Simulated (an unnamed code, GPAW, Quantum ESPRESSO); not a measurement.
# Simulated XPS, UPS and emission spectra of Li2O, part 2 of 9

Wanted: projected DOS of Li2O, weighted into photoemission and X-ray emission spectra, at several levels of theory.

unnamed code, Quantum ESPRESSO 7.5 and GPAW 26.7.0; DFT, PBE, plane-wave PAW, default files, scalar-relativistic (the session's first sound run).

So far. Step 2 (The base run): At this level the gap is 5.00 eV on the path.

### Step 3. With PBEsol

This step: DFT, PBEsol, plane-wave PAW, default files, scalar-relativistic (unnamed code).

The run is repeated with PBEsol on the same cell, to see how much the levels hang on the functional.

input.yaml

```yaml
crystal:
  lattice:
    - [0.0, 2.305, 2.305]
    - [2.305, 0.0, 2.305]
    - [2.305, 2.305, 0.0]
  atoms:
    - { symbol: O, position: [0.0, 0.0, 0.0] }
    - { symbol: Li, position: [0.75, 0.75, 0.75] }
    - { symbol: Li, position: [0.25, 0.25, 0.25] }
kpoints:
  mp_grid: { grid: [10, 10, 10] }
  band_path:
    path:
      - [[0.0, 0.0, 0.0], [0.5, 0.0, 0.5], [0.625, 0.25, 0.625]]
      - [[0.375, 0.375, 0.75], [0.0, 0.0, 0.0], [0.5, 0.5, 0.5], [0.5, 0.25, 0.75], [0.5, 0.0, 0.5]]
    npoints: 15
scf:
  occupations: { method: fermi_dirac, width: 0.02 }
  n_extra_bands: 10
hamiltonian:
  xc: pbesol
  pseudopotentials: { kind: paw }
output:
  forces: true
  stress: true
  dos:
    projected: true
    de: 0.05
    e_range: [-28, 12]
    nscf_kmesh: { grid: [18, 18, 18] }
  fatbands: true
```

The run is started by

```bash
$ dft run input.yaml --threads 4 --pin off --max-ram 8192MiB --backend cpu --events-out ev --progress --plain --runs-dir out
```

Numbers of over 12 decimals in the logs are rounded to 6 here.

What it wrote:

```text
[...]
Crystal: 3 atoms, lattice volume = 24.493 Å³
Basis set: ecut = 420 eV, 531 PW (Γ), exchange–correlation on 48×48×48 points (8 copies of the dense FFT grid, shifted against one another)
Bands: 16, of which v1, the nominal top of the filled ones, is band 6 counted from 1 (5 counted from 0)
Symmetry: 48 space group operations
[...]
k-points: 47 of 1000
[...]
SCF iter   1: F=—  HF=-969.889370 eV  |F-HF|=—  |Δ(HF+E_count)|=         —  Δρ=1.31e-2  dr2=3.59e-2  ethr=1.77e-3  ⟨swp⟩=5.2  Hψ=3448  notcnv=0  defer=14
[...]
SCF iter   6: F=-969.878380 eV  HF=-969.878380 eV  |F-HF|=6.68e-11  |Δ(HF+E_count)|=   3.05e-9  Δρ=5.65e-7  dr2=4.21e-11  ethr=1.23e-11  ⟨swp⟩=4.4  Hψ=3075  notcnv=0
SCF 1 converged in 6 iterations: F = -969.878380 eV  dr2 = 4.21e-11
[...]
NSCF: frozen V_eff on 92 k-points
[...]
SCF converged after 6 iterations
Free energy (F): -969.878380 eV
[...]
Internal energy: -969.878380 eV  (E = F + TS)
E sigma→0 (E₀):  -969.878380 eV
Fermi energy:    5.281284 eV
[...]
--- Stress (GPa, compression-positive) ---
       -1.571592       0.000000       0.000000
        0.000000      -1.571592      -0.000000
        0.000000      -0.000000      -1.571592
  P = ⅓ Tr σ = -1.5716 GPa (-15.716 kbar)
--- Band table (eV; the first three rows and the last of 47) ---
  k-point 0: bands = [... 2 lower, -12.5030, 2.8527, 2.8527, 2.8527, 8.0534, 14.7136, 14.7136, 14.7136, ... 6 higher]
  k-point 1: bands = [... 2 lower, -12.4838, 2.5053, 2.8053, 2.8053, 8.3305, 14.7355, 14.8603, 14.8603, ... 6 higher]
  k-point 2: bands = [... 2 lower, -12.4317, 1.7072, 2.6839, 2.6839, 9.0265, 14.6676, 15.1301, 15.1301, ... 6 higher]
  k-point 46: bands = [... 2 lower, -12.2255, 1.0203, 1.3114, 1.3737, 9.6019, 13.5995, 16.7431, 17.1155, ... 6 higher]
```

The job ended after 2.2 s (4 threads of Arm Neoverse N1, shared host; peak memory 0.28 GiB; 7.3 s of CPU time).

This step gave:

```
free energy                                    : -969.8784 eV
Fermi energy                                   : 5.281 eV
pressure                                       : -1.572 GPa
gap on the k-mesh                              : 4.845 eV
share of occupied states in no projected shell : 0.0193 of the occupied states in the window
gap on the path                                : 4.845 eV
least direct gap on the path                   : 5.201 eV
```

The electronic bands at the labelled points (eV, zero at the valence-band maximum; v1 is the highest filled band, c1 the lowest empty one):

| point | v3 | v2 | v1 | c1 |
| --- | --- | --- | --- | --- |
| Γ | 0.00 | 0.00 | 0.00 | 5.20 |
| 0.47 of the way | -1.00 | -0.68 | -0.68 | 6.04 |
| X | -1.61 | -1.41 | -1.41 | 4.84 |
| 0.47 of the way | -1.61 | -1.60 | -1.34 | 5.27 |
| U | -2.06 | -1.53 | -1.11 | 6.44 |
| jump to K | -2.06 | -1.53 | -1.11 | 6.44 |
| 0.47 of the way | -1.87 | -0.88 | -0.28 | 7.18 |
| Γ | 0.00 | 0.00 | 0.00 | 5.20 |
| 0.47 of the way | -1.44 | -0.22 | -0.22 | 6.47 |
| L | -2.82 | -0.45 | -0.45 | 9.13 |
| 0.53 of the way | -2.47 | -1.07 | -0.87 | 7.76 |
| W | -1.87 | -1.51 | -1.51 | 7.07 |
| 0.47 of the way | -1.68 | -1.58 | -1.44 | 5.87 |
| X | -1.61 | -1.41 | -1.41 | 4.84 |

Of the projections kept (O s, O p, Li s, not projected), the largest for each band there; the rest of the weight can lie on other orbitals:

| point | v3 | v2 | v1 | c1 |
| --- | --- | --- | --- | --- |
| Γ | O p 0.99 | O p 0.99 | O p 0.99 | Li s 0.65 |
| X | O p 0.87 | O p 0.95 | O p 0.95 | not projected 1.00 |
| U | O p 0.87 | O p 0.89 | O p 0.95 | not projected 0.93 |
| K | O p 0.87 | O p 0.89 | O p 0.95 | not projected 0.93 |
| Γ | O p 0.99 | O p 0.99 | O p 0.99 | Li s 0.65 |
| L | O p 0.77 | O p 0.98 | O p 0.98 | Li s 0.74 |

The electronic bands as a text plot (rows in eV):

```
    8.9 |                                        +++
    8.4 |                                      ++   ++
    7.9 |                   +++                       +
    7.4 |                  +   ++             +        ++
    6.9 |                 +                  +           +++
    6.4 |                +       ++        ++               +
    5.9 |   +++++       +          +      +                  +
    5.4 |+++     ++    +            ++++++                    +
    4.9 |          ++++                                        ++
    4.4 |
    3.9 |
    3.4 |
    2.9 |
    2.4 |
    1.9 |
    1.4 |
    0.9 |
    0.4 |
   -0.1 |****                   **************
   -0.6 |   ****            **** ****    *    ********
   -1.1 |     *****     **** **** *       **         ****
   -1.6 |        ************    *          *           *********
   -2.1 |                ********            **         ****
   -2.6 |                                      *********
         Γ           X  U|K            Γ         L        W     X
```

The two runs compared:

| quantity | this run | base run | difference |
| --- | --- | --- | --- |
| gap on the path (eV) | 4.8448 | 5.0043 | -0.159 |
| least direct gap on the path (eV) | 5.2007 | 5.3122 | -0.111 |
| gap on the k-mesh (eV) | 4.8448 | 5.0043 | -0.159 |

One result that differs is the gap on the path, 4.84 eV against 5.00 eV.

At this level the gap is 4.84 eV on the path.

### Step 4. A coarser DOS mesh

This step: DFT, PBE, plane-wave PAW, default files, scalar-relativistic (unnamed code).

A coarser mesh is cheaper; this run shows what it does to the DOS. The DOS is also smeared by Gaussians here, in place of tetrahedra.

input.yaml, the sections that differ from step 3:

```yaml
kpoints:
  mp_grid: { grid: [10, 10, 10] }
hamiltonian:
  xc: pbe
  pseudopotentials: { kind: paw }
output:
  forces: true
  stress: true
  dos:
    projected: true
    de: 0.05
    e_range: [-28, 12]
    nscf_kmesh: { grid: [10, 10, 10] }
    method: { smearing: { sigma: 0.1, scheme: gaussian } }
# crystal, scf: as in step 3
```

What it wrote:

```text
[...]
Crystal: 3 atoms, lattice volume = 24.493 Å³
Basis set: ecut = 420 eV, 531 PW (Γ), exchange–correlation on 48×48×48 points (8 copies of the dense FFT grid, shifted against one another)
Bands: 16, of which v1, the nominal top of the filled ones, is band 6 counted from 1 (5 counted from 0)
Symmetry: 48 space group operations
[...]
k-points: 47 of 1000
[...]
SCF iter   1: F=—  HF=-979.862034 eV  |F-HF|=—  |Δ(HF+E_count)|=         —  Δρ=4.92e-4  dr2=9.77e-6  ethr=1.77e-3  ⟨swp⟩=5.4  Hψ=3483  notcnv=0  defer=22
[...]
SCF iter   6: F=-979.862093 eV  HF=-979.862093 eV  |F-HF|=6.82e-13  |Δ(HF+E_count)|=  1.35e-10  Δρ=8.34e-8  dr2=7.20e-13  ethr=1.00e-12  ⟨swp⟩=4.1  Hψ=2874  notcnv=0
SCF 1 converged in 6 iterations: F = -979.862093 eV  dr2 = 7.20e-13
[...]
SCF converged after 6 iterations
Free energy (F): -979.862093 eV
[...]
Internal energy: -979.862093 eV  (E = F + TS)
E sigma→0 (E₀):  -979.862093 eV
Fermi energy:    5.481385 eV
[...]
--- Stress (GPa, compression-positive) ---
        0.847779       0.000000       0.000000
       -0.000000       0.847779       0.000000
        0.000000       0.000000       0.847779
  P = ⅓ Tr σ = 0.8478 GPa (8.478 kbar)
--- Band table (eV; the first three rows and the last of 47) ---
  k-point 0: bands = [... 2 lower, -12.4790, 2.9729, 2.9729, 2.9729, 8.2851, 14.9530, 14.9530, 14.9530, ... 6 higher]
  k-point 1: bands = [... 2 lower, -12.4596, 2.6321, 2.9262, 2.9262, 8.5603, 14.9731, 15.0995, 15.0995, ... 6 higher]
  k-point 2: bands = [... 2 lower, -12.4071, 1.8466, 2.8067, 2.8067, 9.2549, 14.9016, 15.3707, 15.3707, ... 6 higher]
  k-point 46: bands = [... 2 lower, -12.1987, 1.1796, 1.4454, 1.5116, 9.8622, 13.8328, 16.9706, 17.3395, ... 6 higher]
```

The job ended after 1 s (4 threads; peak memory 0.27 GiB; 3.1 s of CPU time).

This step gave:

```yaml
free_energy: -979.8621 eV
fermi_energy: 5.481 eV
pressure: 0.8478 GPa
gap_on_the_k_mesh: 5.004 eV
share_of_occupied_states_in_no_projected_shell: 0.0187 of the occupied states in the window
```

The DOS has structure finer than the step of the table below, so its rows give means over 2 eV, whole bins alone (the curve runs from -17.2 to 14.4 eV). Peaks (eV: height): total -15.3: 7.56, -0.9: 3.83, 12.8: 2.33, 13.3: 2.69; O 2p -2.1: 1.77, -1.2: 3.33, -0.9: 3.60; Li 2s -15.3: 0.822, 13.3: 0.871, 13.7: 1.01, 14.0: 0.812; Li 2p* 12.3: 1.61, 12.8: 1.70, 13.3: 1.70, 14.0: 0.818; O 2s -15.3: 6.71.

* holds the states left over by the projection beside any projected weight of its own. DOS against E, zero at the valence-band maximum; means over each step; values in states/eV/cell:

| E (eV) | total | O 2p | Li 2s | Li 2p* | O 2s |
| --- | --- | --- | --- | --- | --- |
| -16 | 0.985 | 6.9e-5 | 0.107 | 0 | 0.874 |
| -14 | 0.0153 | 0 | 6.4e-4 | 0 | 0.0146 |
| -12 | 0 | 0 | 0 | 0 | 0 |
| -10 | 0 | 0 | 0 | 0 | 0 |
| -8 | 0 | 0 | 0 | 0 | 0 |
| -6 | 0 | 0 | 0 | 0 | 0 |
| -4 | 4.3e-5 | 3.4e-5 | 9.3e-6 | 0 | 0 |
| -2 | 1.72 | 1.50 | 0.171 | 0.0437 | 0.00937 |
| 0 | 1.28 | 1.22 | 0.0202 | 0.0310 | 0.00213 |
| 2 | 0 | 0 | 0 | 0 | 0 |
| 4 | 0.00147 | 0 | 0 | 0.00146 | 6.8e-6 |
| 6 | 0.449 | 0.0421 | 0.182 | 0.181 | 0.0447 |
| 8 | 0.545 | 0.0710 | 0.230 | 0.220 | 0.0240 |
| 10 | 0.445 | 0.00751 | 0.204 | 0.219 | 0.0139 |
| 12 | 1.22 | 0.0291 | 0.290 | 0.895 | 0.00578 |

The two runs compared:

| quantity | this run | base run | difference |
| --- | --- | --- | --- |
| gap on the k-mesh (eV) | 5.0043 | 5.0043 | -4.4e-15 |

### Step 5. Another volume

A changed volume shows how band widths and levels follow the bond length.

The cell differs from the one that the last finished run ended in (a 3.260 → 3.344 Å, b 3.260 → 3.344 Å, c 3.260 → 3.344 Å).

input.yaml

```yaml
crystal:
  lattice:
    - [0.0, 2.3648967343, 2.3648967343]
    - [2.3648967343, 0.0, 2.3648967343]
    - [2.3648967343, 2.3648967343, 0.0]
  atoms:
    - { symbol: O, position: [0.0, 0.0, 0.0] }
    - { symbol: Li, position: [0.75, 0.75, 0.75] }
    - { symbol: Li, position: [0.25, 0.25, 0.25] }
kpoints:
  mp_grid: { grid: [10, 10, 10] }
  band_path:
    path:
      - [[0.0, 0.0, 0.0], [0.5, 0.0, 0.5], [0.625, 0.25, 0.625]]
      - [[0.375, 0.375, 0.75], [0.0, 0.0, 0.0], [0.5, 0.5, 0.5], [0.5, 0.25, 0.75], [0.5, 0.0, 0.5]]
    npoints: 15
scf:
  occupations: { method: fermi_dirac, width: 0.02 }
  n_extra_bands: 10
hamiltonian:
  xc: pbe
  pseudopotentials: { kind: paw }
output:
  forces: true
  stress: true
  dos:
    projected: true
    de: 0.05
    e_range: [-28, 12]
    nscf_kmesh: { grid: [16, 16, 16] }
  fatbands: true
```

What it wrote:

```text
[...]
Crystal: 3 atoms, lattice volume = 26.452 Å³
Basis set: ecut = 420 eV, 531 PW (Γ), exchange–correlation on 48×48×48 points (8 copies of the dense FFT grid, shifted against one another)
Bands: 16, of which v1, the nominal top of the filled ones, is band 6 counted from 1 (5 counted from 0)
Symmetry: 48 space group operations
[...]
k-points: 47 of 1000
[...]
SCF iter   1: F=—  HF=-979.836631 eV  |F-HF|=—  |Δ(HF+E_count)|=         —  Δρ=4.93e-4  dr2=2.10e-5  ethr=1.77e-3  ⟨swp⟩=5.6  Hψ=3477  notcnv=0  defer=33
[...]
SCF iter   6: F=-979.836710 eV  HF=-979.836710 eV  |F-HF|=8.75e-12  |Δ(HF+E_count)|=  2.62e-10  Δρ=2.39e-7  dr2=1.62e-11  ethr=1.00e-12  ⟨swp⟩=4.2  Hψ=2881  notcnv=0
SCF 1 converged in 6 iterations: F = -979.836710 eV  dr2 = 1.62e-11
[...]
SCF converged after 6 iterations
Free energy (F): -979.836710 eV
[...]
Internal energy: -979.836710 eV  (E = F + TS)
E sigma→0 (E₀):  -979.836710 eV
Fermi energy:    4.864222 eV
[...]
--- Stress (GPa, compression-positive) ---
       -4.644889       0.000000       0.000000
        0.000000      -4.644889       0.000000
        0.000000      -0.000000      -4.644889
  P = ⅓ Tr σ = -4.6449 GPa (-46.449 kbar)
--- Band table (eV; the first three rows and the last of 47) ---
  k-point 0: bands = [... 2 lower, -12.8647, 2.4648, 2.4648, 2.4648, 7.2281, 14.0013, 14.0013, 14.0013, ... 6 higher]
  k-point 1: bands = [... 2 lower, -12.8460, 2.1400, 2.4216, 2.4216, 7.5087, 13.9901, 14.1357, 14.1357, ... 6 higher]
  k-point 2: bands = [... 2 lower, -12.7957, 1.4015, 2.3135, 2.3135, 8.2069, 13.8442, 14.3874, 14.3874, ... 6 higher]
  k-point 46: bands = [... 2 lower, -12.5960, 0.8356, 1.0182, 1.1031, 9.0838, 12.7332, 15.6312, 15.9216, ... 6 higher]
```

It took 1.9 s on 4 threads; peak memory 0.28 GiB; 6.4 s of CPU time.

Numbers from this step:

```yaml
free_energy: -979.8367 eV
fermi_energy: 4.864 eV
pressure: -4.645 GPa
gap_on_the_k_mesh: 4.763 eV
share_of_occupied_states_in_no_projected_shell: 0.0192 of the occupied states in the window
gap_on_the_path: 4.763 eV
least_direct_gap_on_the_path: 4.763 eV
```

The electronic bands at the labelled points (eV, zero at the valence-band maximum; v1 is the highest filled band, c1 the lowest empty one):

| point | v3 | v2 | v1 | c1 |
| --- | --- | --- | --- | --- |
| Γ | 0.00 | 0.00 | 0.00 | 4.76 |
| 0.47 of the way | -0.96 | -0.61 | -0.61 | 5.73 |
| X | -1.54 | -1.27 | -1.27 | 4.85 |
| 0.47 of the way | -1.52 | -1.45 | -1.20 | 5.24 |
| U | -1.86 | -1.44 | -0.99 | 6.33 |
| jump to K | -1.86 | -1.44 | -0.99 | 6.33 |
| 0.53 of the way | -1.50 | -0.66 | -0.18 | 6.43 |
| Γ | 0.00 | 0.00 | 0.00 | 4.76 |
| 0.47 of the way | -1.33 | -0.19 | -0.19 | 6.03 |
| L | -2.60 | -0.41 | -0.41 | 8.76 |
| 0.53 of the way | -2.26 | -0.99 | -0.78 | 7.56 |
| W | -1.66 | -1.40 | -1.40 | 6.92 |
| 0.47 of the way | -1.50 | -1.50 | -1.31 | 5.80 |
| X | -1.54 | -1.27 | -1.27 | 4.85 |

Of the projections kept (O s, O p, Li s, not projected), the largest for each band there; the rest of the weight can lie on other orbitals:

| point | v3 | v2 | v1 | c1 |
| --- | --- | --- | --- | --- |
| Γ | O p 0.99 | O p 0.99 | O p 0.99 | Li s 0.68 |
| X | O p 0.87 | O p 0.95 | O p 0.95 | not projected 1.00 |
| U | O p 0.87 | O p 0.88 | O p 0.95 | not projected 0.94 |
| K | O p 0.87 | O p 0.88 | O p 0.95 | not projected 0.94 |
| Γ | O p 0.99 | O p 0.99 | O p 0.99 | Li s 0.68 |
| L | O p 0.77 | O p 0.98 | O p 0.98 | Li s 0.72 |

The electronic bands as a text plot (rows in eV):

```
    8.5 |                                        ++++
    8.0 |                                       +    +
    7.6 |                   +++                +      ++
    7.1 |                  +   +              +         +++
    6.6 |                 +     +            +             ++
    6.2 |                +       +          +
    5.7 |    +++++      +         +       ++                 +
    5.2 |  ++     ++   +           ++    +                    ++
    4.7 |++         +++              ++++                       +
    4.3 |
    3.8 |
    3.3 |
    2.8 |
    2.4 |
    1.9 |
    1.4 |
    0.9 |
    0.5 |
    0.0 |****                    ************
   -0.5 |  ****             *********    *   *********
   -0.9 |     *****     **** **** *       **         ****
   -1.4 |       *************    *          *           *********
   -1.9 |                ********            **         ***
   -2.4 |                                      *********
         Γ           X  U|K            Γ         L        W     X
```

The DOS has structure finer than the step of the table below, so its rows give means over 2 eV, whole bins alone (the curve runs from -16.8 to 14.4 eV). Peaks (eV: height): total -15.1: 14.8, -1.2: 3.82, 12.8: 2.97; O 2p -2.0: 1.89, -0.5: 3.51; Li 2s -15.1: 1.09, 7.5: 0.365, 9.8: 0.569, 12.9: 1.06; Li 2p* 7.1: 0.454, 11.9: 2.07, 12.7: 1.95; O 2s -15.1: 13.6.

* holds the states left over by the projection beside any projected weight of its own. Table of DOS by E, zero at the valence-band maximum; means over each step; values in states/eV/cell:

| E (eV) | total | O 2p | Li 2s | Li 2p* | O 2s |
| --- | --- | --- | --- | --- | --- |
| -14 | 0.0211 | 0 | 1.1e-4 | 0 | 0.0208 |
| -12 | 0 | 0 | 0 | 0 | 0 |
| -10 | 0 | 0 | 0 | 0 | 0 |
| -8 | 0 | 0 | 0 | 0 | 0 |
| -6 | 0 | 0 | 0 | 0 | 0 |
| -4 | 0 | 0 | 0 | 0 | 0 |
| -2 | 1.59 | 1.37 | 0.173 | 0.0404 | 0.00920 |
| 0 | 1.41 | 1.35 | 0.0246 | 0.0364 | 0.00212 |
| 2 | 0 | 0 | 0 | 0 | 0 |
| 4 | 0.00662 | 1.5e-4 | 0.00260 | 0.00281 | 0.00106 |
| 6 | 0.610 | 0.0648 | 0.248 | 0.244 | 0.0526 |
| 8 | 0.384 | 0.0529 | 0.172 | 0.146 | 0.0134 |
| 10 | 0.659 | 0.0151 | 0.283 | 0.344 | 0.0160 |
| 12 | 1.78 | 0.0609 | 0.467 | 1.25 | 0.00302 |

Maxima picked by a test of local sharpness, so broad peaks and shoulders can be missing; peaks within 0.45 eV of a curve's cut are left out. Valence peaks, by row:

| photon energy (eV) | binding energy (eV) | height (% of the maximum within 13 eV) | main shell | its share (%) |
| --- | --- | --- | --- | --- |
| 21.2 | 0.7921 | 100 | O 2p | 98.98 |
| 40.8 | 15.14 | 8.794 | O 2s | 95.9 |
| 40.8 | 0.7921 | 100 | O 2p | 99.53 |
| 1487 | 15.14 | 702 | O 2s | 99.86 |
| 1487 | 0.8421 | 100 | O 2p | 90.76 |
| 8048 | 15.14 | 1049 | O 2s | 99.93 |
| 8048 | 1.142 | 33.5 | O 2p | 49.38 |
| 9252 | 15.14 | 1049 | O 2s | 99.93 |
| 9252 | 1.192 | 31.22 | O 2s | 51.96 |

Spectra as before, but with a recipe of its own (widths, and in some runs the light), which changes peak heights and what is resolved: Gaussian 0.45 eV, Lorentzian 0.1 eV plus 0.08 times the binding energy, linear light, analyser at 0°, Fermi edge at 300 K; some photon energies differ too.

Side by side:

| quantity | this run | base run | difference |
| --- | --- | --- | --- |
| gap on the path (eV) | 4.7633 | 5.0043 | -0.241 |
| least direct gap on the path (eV) | 4.7633 | 5.3122 | -0.549 |
| gap on the k-mesh (eV) | 4.7633 | 5.0043 | -0.241 |

One result that differs is the least direct gap on the path, 4.76 eV against 5.31 eV.

(Continued in part 3 of 9.)

[Logs are printed without paths, hosts, clocks, repeated set-up lines and the standing remarks that a program may print on its own settings, such as how far it seeks lower states.]

[Hosts, paths, dates, database ids (printed as entryN), source tags and the programs' standing remarks are cut or masked in the printed files.]

[Maps of the electrostatic potential energy from the unnamed code leave out the sawtooth potential of an applied field or a dipole correction, so their vacuum need not be flat; work functions include it.]

[Peak lists hold at most the 14 tallest peaks of each spectrum; further lines can be left out.]
